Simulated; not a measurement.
# Al_i (6-fold void) (0) in a 72-atom cell of AlN (P6_3mc), part 2 of 2

How does the lattice of AlN (P6_3mc) respond to Al_i (6-fold void) at charge 0, and which states lie at the filling edge? The model is a cell of 72 host atoms with 1 Al put in.

Plane-wave PAW DFT, PBE; relaxation and single points of a defect supercell.

So far: Starting point; Relaxing the atoms, PBE.

**3. Single point on the relaxed structure**

Level of this step: plane-wave PAW DFT, PBE; single point of a neutral defect supercell on the structure relaxed with PBE; PAW set soft_1.

The relaxed structure is kept and the sampling changed to a 2×2×2 shifted mesh. This run also reports how far each state near the gap is spread, and the spin density at the nuclei.

The sampling is now a 2×2×2 shifted mesh.

q0_M1.point/input.yaml reads:

```yaml
crystal:
  checkpoint: "../q0_M1.relax_smeared.run"
  host: checkpoint
basis:
  ecutwfc: 420
  xc_grid: 2
hamiltonian:
  xc: pbe
  pseudopotentials: { kind: paw, paw: { folder: soft_1 } }
kpoints:
  mp_grid: { grid: [2, 2, 2], shift: [0.5, 0.5, 0.5] }
magnetization:
  spin_polarized: true
  initial_magnetization: 1
  spin_locking: { lock_magnetization: hard }
scf:
  occupations: { method: fermi_dirac, width: 0.01 }
  max_iter: 80
output:
  forces: true
  eigenvalues: true
  charged_corrections:
    epsilon: [4.49, 4.49, 4.72]
    static_epsilon: [8.15, 8.15, 9.65]
    defect_position: [0.666667, 0.666667, 0.345]
  eigenstates: { localisation: true }
  populations: true
  efg: {}
  band_densities: [{ bands: [v1, v1] }, { bands: [c1, c1] }]
  write_density: true
  write_potential: true
  volumetric_format: npy
  elf: true
checkpoint:
  read: "../q0_M1.relax_smeared.run"
  write: "../q0_M1.point.run"
  compress: false
  write_wavefunctions: false
  write_every: 100000
```

Run with:

```
> dft run input.yaml --threads 4 --pin off --max-ram 7536MiB --backend cpu --events-out ev --progress --plain --runs-dir out
```

Numbers of over 12 decimals in the logs are rounded to 6 here.

Log:

```text
[...]
Warning: at least one further symmetry operation maps every atom of the structure, as the run holds it, onto an atom to within 2.96e-5 (fractional), and is not used: no operation is sought that the atoms, as the run holds them, miss by more than 2.00e-5, [...]
crystal.checkpoint: the structure is that of <dir>, a `relax` run, at its step 15: its result, under pbe at a charge of 0 e; 73 atoms read, 0 with a starting moment; crystal.structure_sha256 for this input is
[...]
Crystal: 73 atoms, lattice volume = 766.132 Å³
Basis set: ecut = 420 eV, 14913 PW (Γ), exchange–correlation on 128×128×144 points (8 copies of the dense FFT grid, shifted against one another)
Bands: 219, of which v1, the nominal top of the filled ones, is band 146 counted from 1 (145 counted from 0)
Symmetry: 1 space group operations
[...]
k-points: 4 of 8 (time reversal used)
[...]
Starting moments: Σ|m| = 1 μB on 73 of 73 sites; this step starts from the density that it was given
[...]
iter 1 solved again at ethr=1.41e-4 eV; its pass at ethr=3.10e-3 eV (dr2=4.11e-1 eV) is discarded
[...]
SCF iter  10: F=-33801.013956 eV  HF=-33801.013956 eV  |F-HF|=5.82e-10  |Δ(HF+E_count)|=   8.31e-9  Δρ=4.03e-7 (↑4.03e-7 ↓3.33e-7)  dr2=3.34e-9  dr2_m=2.81e-10  M=1.000 μB ∫|m|=1.025 μB  ethr=6.92e-12  ⟨swp⟩=7.0  Hψ=7330  notcnv=0
SCF 1 converged in 10 iterations: F = -33801.013956 eV  dr2 = 3.34e-9
[...]
SCF converged after 10 iterations
Stability checked in part: among states of this total moment the steps that led to this state did not find it unstable. No probe was made; neither looks for a lower state of another moment (fixed_total_moment; see scf.lower_state_search)
Magnetization: 1.0000 μB (146.0000 up, 145.0000 down)
Absolute magnetization: 1.0251 μB (∫|ρ↑−ρ↓|, with the PAW one-centre terms)
[...]
Per-site moments (μB) at R_I (Å): [(0.000581447, 0.779807), (0.00181982, 0.782067), (0.00257994, 0.782722), [... 70 left out ...]
Free energy (F): -33801.013956 eV
[...]
Internal energy: -33801.012539 eV  (E = F + TS)
E sigma→0 (E₀):  -33801.013247 eV
Entropy (-TS):   -0.001416 eV (-0.019 meV/atom)
Fermi energy:    11.735435 (↑ 11.754983, ↓ 10.895006) eV
[...]
--- Forces (eV/Å), atoms counted from 1 ---
  atom   1  Al     0.11091978     0.12000245     0.02833498
  atom   2  Al    -0.02001510     0.06286624    -0.00007389
  [... 30 atoms left out ...]
  atom  33  Al    -0.01654569     0.13292733     0.66897195
  [... 1 atom left out ...]
  atom  35  N      0.02608191    -0.07172420     0.29324758
  [... 5 atoms left out ...]
  atom  41  Al     0.43892142    -0.23973593     0.24942484
  [... 1 atom left out ...]
  atom  43  N     -0.26096133     0.15264342     0.16829731
  [... 16 atoms left out ...]
  atom  60  N      0.26830980     0.00791846    -0.24844598
  [... 4 atoms left out ...]
  atom  65  Al    -0.44055751    -0.24352430     0.24118365
  atom  66  Al    -0.03580717    -0.14361275    -0.14805528
  atom  67  N      0.28986989     0.17002632     0.21192371
  atom  68  N     -0.01720397     0.52046259    -0.44899800
  [... 4 atoms left out ...]
  atom  73  Al    -0.04074617    -0.37260129    -0.59736695
  max |Σ_I F_I| component: 1.35e-5 eV/Å
--- PAW observables at the nuclei: V_zz in 10²¹ V/m², potentials from the cell's mean, atoms counted from 1 ---
  [... 64 lines on atoms farther from the defect left out ...]
  atom  33  Al V_zz =    +2.881101   η = 0.1163   by run symmetry: allowed
            electrostatic potential = -1231.772831 V   contact ρ = 10126.981574 e/Å³   contact ρ_s (e/Å³): all electrons +0.293360, valence +0.297876
  [... 2 lines on atoms farther from the defect left out ...]
  atom  35  N  V_zz =    -3.223636   η = 0.2554   by run symmetry: allowed
[...]
atom  41  Al V_zz =    +3.982426   η = 0.1605   by run symmetry: allowed
[...]
atom  43  N  V_zz =    +0.699863   η = 0.9741   by run symmetry: allowed
[...]
atom  60  N  V_zz =    -2.297933   η = 0.4000   by run symmetry: allowed
[...]
atom  65  Al V_zz =    +3.972083   η = 0.1680   by run symmetry: allowed
[...]
atom  66  Al V_zz =    +2.498394   η = 0.8453   by run symmetry: allowed
[...]
atom  67  N  V_zz =    +0.722735   η = 0.9098   by run symmetry: allowed
[...]
atom  68  N  V_zz =    +0.484586   η = 0.9839   by run symmetry: allowed
[...]
atom  73  Al V_zz =    -5.754756   η = 0.5690   by run symmetry: allowed
[...]
--- Band table (eV; the first three rows and the last of 8) ---
[...]
[... further k-points left out ...]
--- Löwdin populations: 73 sites ---
  site symbol       q [e]    m [muB]
     0     Al      1.9205     0.0062
     1     Al      1.9328     0.0134
  [... 30 atoms left out ...]
    32     Al      2.1417     0.0544
  [... 1 atom left out ...]
    34      N      6.0012     0.0304
  [... 5 atoms left out ...]
    40     Al      1.9563     0.0212
  [... 1 atom left out ...]
    42      N      5.9528     0.0202
  [... 16 atoms left out ...]
    59      N      6.0264     0.0038
  [... 4 atoms left out ...]
    64     Al      1.9568     0.0223
    65     Al      1.9302     0.0217
    66      N      5.9570     0.0254
    67      N      6.0040     0.0210
  [... 4 atoms left out ...]
    72     Al      2.4991     0.0871
  spilling = 0.008210 (of n_electrons = 291.000000)
--- Band densities, each state counted as filled ---
  window                                       electrons  max residual (eV)  cut levels
  bands: [v1, v1]                    1.000000 + 1.000000             3.2e-4           0
  bands: [c1, c1]                    1.000000 + 1.000000             2.8e-4           0
```

The job ended after 2.2 min (4 threads of Arm Neoverse V1, shared host; peak memory 3.5 GiB; 8.4 min of CPU time).

The column dr2 measures how far the density is from self-consistency, as an energy; F and HF (Harris–Foulkes) agree once it is small.

Under PBE at a 2×2×2 shifted mesh the largest force component on this structure is 0.67 eV/Å, so it isn't at rest in these settings.

From eigenstates.tsv, first k-point; energies on the run's zero. The participation number counts the atoms that a state is spread over, of 73; bands count from 0.

| spin | band | energy (eV) | occupation | participation | largest share on | share |
| --- | --- | --- | --- | --- | --- | --- |
| down | 139 | 6.754 | 1.00 | 35.9 | N63 | 0.07 |
| down | 140 | 6.786 | 1.00 | 23.7 | N39 | 0.14 |
| down | 141 | 6.844 | 1.00 | 29.0 | N36 | 0.11 |
| down | 142 | 6.874 | 1.00 | 36.4 | N60 | 0.06 |
| down | 143 | 7.037 | 1.00 | 20.5 | N35 | 0.15 |
| down | 144 | 10.045 | 1.00 | 7.8 | Al73 | 0.27 |
| down | 145 | 11.896 | 0.00 | 40.6 | Al73 | 0.08 |
| down | 146 | 12.085 | 0.00 | 40.6 | Al73 | 0.07 |
| down | 147 | 12.248 | 0.00 | 55.5 | Al34 | 0.04 |
| down | 148 | 12.449 | 0.00 | 53.8 | Al58 | 0.05 |
| down | 149 | 12.557 | 0.00 | 52.0 | Al34 | 0.05 |
| up | 140 | 6.774 | 1.00 | 23.7 | N39 | 0.14 |
| up | 141 | 6.833 | 1.00 | 30.5 | N36 | 0.10 |
| up | 142 | 6.863 | 1.00 | 35.0 | N36 | 0.06 |
| up | 143 | 7.023 | 1.00 | 21.8 | N35 | 0.14 |
| up | 144 | 9.947 | 1.00 | 8.1 | Al73 | 0.27 |
| up | 145 | 11.700 | 1.00 | 33.7 | Al73 | 0.09 |
| up | 146 | 11.974 | 0.00 | 38.1 | Al73 | 0.07 |
| up | 147 | 12.125 | 0.00 | 51.1 | Al34 | 0.04 |
| up | 148 | 12.320 | 0.00 | 46.6 | Al58 | 0.06 |
| up | 149 | 12.449 | 0.00 | 48.2 | Al34 | 0.07 |
| up | 150 | 12.524 | 0.00 | 56.5 | Al58 | 0.05 |

Under PBE at the first k-point of a 2×2×2 shifted mesh, the highest filled state is spin up, spread over 34 of 73 atoms, and the lowest empty one, 0.20 eV above it, is spin down, spread over 41 of 73 atoms.

Löwdin populations of the atoms near the centre, and their excess over far atoms of the same element, which can also hold differences between inequivalent host sites (the log counts sites from 0):

| atom | distance from the centre (Å) | electrons | excess |
| --- | --- | --- | --- |
| Al73 | 0.53 | 2.499 | 0.573 |
| N67 | 1.96 | 5.957 | -0.060 |
| N43 | 1.96 | 5.953 | -0.065 |
| Al65 | 2.15 | 1.957 | 0.031 |
| Al41 | 2.16 | 1.956 | 0.030 |
| Al33 | 2.28 | 2.142 | 0.216 |
| N35 | 2.40 | 6.001 | -0.016 |
| N68 | 2.41 | 6.004 | -0.013 |

The atoms' spheres hold 0.27 of the 1 μB, none over 0.02 μB.

Isotropic hyperfine couplings from the contact spin densities (Fermi contact term with core polarisation, no dipolar part), the largest:

| atom | isotope | distance from the centre (Å) | contact spin density (e/Å³) | A (MHz) |
| --- | --- | --- | --- | --- |
| Al33 | 27Al | 2.28 | 0.293 | 50.7 |
| Al18 | 27Al | 3.92 | 0.287 | 49.6 |
| Al42 | 27Al | 3.93 | 0.269 | 46.5 |
| N67 | 14N | 1.96 | 0.965 | 46.2 |
| N43 | 14N | 1.96 | 0.878 | 42.0 |
| Al34 | 27Al | 2.77 | 0.242 | 41.8 |
| Al65 | 27Al | 2.15 | 0.199 | 34.4 |
| Al58 | 27Al | 2.76 | 0.191 | 33.0 |
| Al66 | 27Al | 2.51 | 0.189 | 32.7 |
| Al41 | 27Al | 2.16 | 0.170 | 29.4 |

Spin density in the ac plane at fractional y = 0.667, through the centre, with atoms of Al within 0.45 Å of it.

Ten even steps from '_' (-0.05 × 1e-2 e/Å³) to '@' (2.64 × 1e-2 e/Å³), each cell a mean:
```
____________________________________________________
____________________________________________________
____________________________________________________
____________________________________________________
____________________________________________________
____________________________________________________
____________________________________________________
____________________________________________________
::..__________..::::::....____________________..::::
==::..______..--==++**==::..________________::==++++
++==::______::==**%%%%**--..________________::++####
++--..______..--++****==..________....________--++**
::..__________..----::..________________________::--
..______________....______________________________..
________________________________........____________
____________________________..--++****==::__________
__________________....____..::++%%@@@@##==..________
__________________________..::==******++--..________
____________________________..::::----::..__________
________________________________......______________
____________________________________________________
____________________________________________________
____________________________________________________
____________________________________________________
```
Columns run along a (9.4 Å), rows up along c (10.0 Å). Atoms in or near the plane, at fractional coordinates: Al at (0.65, 0.39).

Electrostatic potential energy in the ac plane at fractional y = 0.667, through the centre, with atoms of Al within 0.45 Å of it. With pseudopotentials it is smooth inside the atoms' cores, unlike the true potential.

Ten even steps from '_' (-2 eV) to '@' (12 eV), each cell a mean:
```
@@%%**--..::**%%@@%%##--____--##@@@@@@##==____--**%%
@@@@%%**++**%%@@@@@@%%++----++%%@@@@@@%%**----++##@@
@@@@@@%%%%%%@@@@@@@@@@%%######@@@@@@@@@@%%##**##%%@@
@@@@%%%%##%%%%@@@@@@@@%%######%%@@@@@@%%%%####%%%%@@
@@%%##++====**%%@@@@%%##++==**##%%@@%%%%**++++**%%@@
@@%%**::__..++##%%@@%%++::::==##%%%%%%##++::::++##%%
@@%%**--..::**%%@@@@%%**--::++##%%@@@@%%**::::++%%@@
@@@@%%**==++%%@@@@@@@@##****##%%@@@@@@@@##****##@@@@
@@@@@@%%##%%@@@@@@@@@@%%####%%@@@@@@@@@@%%####%%%%@@
@@@@%%%%##%%%%@@@@%%##**++++##%%@@@@@@%%##++++++##%%
%%%%##++==++##%%%%%%**--..--++##%%%%%%##**--..--++##
%%##++::__..++##%%%%**--..::++**********++--..--**##
@@%%**--__::**%%@@%%%%**==--====..__..==++----**##%%
@@@@%%**==++##@@@@@@@@%%**====____..____====++%%@@@@
@@@@@@%%##%%@@@@@@@@@@@@%%##++__::%%--__==##%%@@@@@@
@@@@%%%%##%%%%@@@@@@@@@@%%##**..__..____++##%%%%@@@@
@@%%##++==++##%%%%%%%%##++++++++::::::==++++++**%%%%
%%%%**--__::++##%%%%##++....--**%%%%%%##==....==##%%
@@%%##--..--**%%@@@@##==..__--##%%@@@@##==____--##%%
@@@@%%**++**%%@@@@@@%%**----++%%@@@@@@%%**----++%%@@
@@@@@@%%##%%@@@@@@@@@@%%####%%@@@@@@@@@@%%####%%@@@@
@@@@%%######%%@@@@@@@@@@%%%%@@@@@@@@@@@@@@%%%%@@@@@@
@@%%**==--==**%%@@@@%%##****##%%@@@@@@%%##****##%%@@
%%##++::__..++##%%%%##==....==##%%@@%%##++....==##%%
```
Columns run along a (9.4 Å; values clipped at the 3rd and 97th percentile), rows up along c (10.0 Å). Atoms in or near the plane, at fractional coordinates: Al at (0.65, 0.39).

ELF in the ac plane at fractional y = 0.667, through the centre, with atoms of Al within 0.45 Å of it. It is the smooth field of the valence electrons, not physical close to the nuclei.

Ten even steps from '_' (0.03) to '@' (0.86), each cell a mean:
```
__..++@@@@@@**::____::**@@@@%%==..____--##@@@@##--..
__..==%%@@%%++::____::**@@@@##--..____--##@@@@##--__
____--**##**--..____..--****==::______..==****==..__
____..::----..________..::::..__________..::::..____
____..::::::..______..--====--..______..::====--::__
__..--**##**==..____--##%%%%##--..____--**%%@@##==..
__..++%%@@@@**::____--##@@@@%%==..__..--##@@@@%%==..
__..++%%@@%%++..____::**%%%%##--______::**%%%%**--__
____--**##**--..____..==++++--..______..--++**==::__
____..::--::..______..::::::..__________..::::::..__
____..::::::........::------::..______..::------::..
....--**##**==::....--**%%%%**--......--**%%%%**--..
__..++%%@@@@**::____::##@@@@%%**::..::++%%@@@@##--..
__..==%%@@%%++::____..++%%@@%%**::__..**%%@@%%**::__
____--**##**--..______--**##**==______--******==..__
____..::--::..________..----====--::::====----..____
____..::::::..________....::--**%%@@@@##==::....____
__..==######==::____::==++==--==##%%##++----++==::__
__::++@@@@@@**::__..==##@@%%++::------::==%%@@%%==..
__..++%%@@%%++..____==%%@@@@##--..__..::**@@@@%%++..
____--**##**--..____--##%%%%**::______::++%%%%##==..
____..::----..______::==++==--..______..::==++==::__
____..::::::..______....::....__________....::....__
__..==**####==..____..--==++==::______..==++++--::__
```
Columns run along a (9.4 Å), rows up along c (10.0 Å). Atoms in or near the plane, at fractional coordinates: Al at (0.65, 0.39).

From the caveats of place-levels on the PBE run of this state at a 2×2×2 shifted mesh, each cut to its opening words:

- charge 0 (1 μB): its displacements don't fall off away from the defect: farther atoms stand 0.044 Å off the host's places
- charge 0 (1 μB): its moments are held at its close (magnetization.spin_locking), by a field of 0.008 eV a Bohr magneton, and its energy and levels are of the state that this [...]

**4. What came out**

| Property | Result |
| --- | --- |
| charge | 0 |
| total moment | 1.00 μB, locked in the input |
| energy gained in the first finished relaxation of this state as set up | 6.22 eV, from the start as set up |
| largest displacement from the places given at the start | 0.74 Å |
| neighbours of Al73 | N 1.87, N 1.96, N 1.96, Al 2.37, Al 2.39, Al 2.39 Å |
| highest filled state at the first k-point | spin up, spread over 34 of 73 atoms |
| lowest empty state at the first k-point | 0.20 eV above it, spin down, spread over 41 of 73 atoms |

**Reading.** At charge 0 the cell relaxes by 6.22 eV from its start (a figure that depends in part on that start) in its first finished relaxation; after the last one (PBE) atoms stand up to 0.74 Å from the places given at the start; at the first k-point the highest filled state is spread over 34 of 73 atoms and the lowest empty one lies 0.20 eV above it. place-levels (PBE) holds charge 0 at 1 μB. The energy fell by 6.218 eV from the randomly displaced start; against the sites as typed, N35 ends farthest off, by 0.74 Å, once the mean shift is taken out. Under PBE the spin or a carrier reads as spread out; as far as it is, those hyperfine couplings shrink as the cell grows and aren't those of a centre alone. What this leaves open: PBE makes the gap too small and tends to spread out bound carriers; force components of up to 0.67 eV/Å remain in a run at the final settings.

[Logs are printed without paths, hosts, clocks, repeated set-up lines and the standing remarks that a program may print on its own settings, such as how far it seeks lower states.]

[Hosts, paths, dates, database ids (printed as entryN), source tags and the programs' standing remarks are cut or masked in the printed files.]

[A defect's name tells the site on which it was built; relaxed atoms can leave that site.]

[For some hosts the program warned that the k-mesh of the response run may be too coarse for force constants and the static dielectric constant; such warnings are not shown here.]
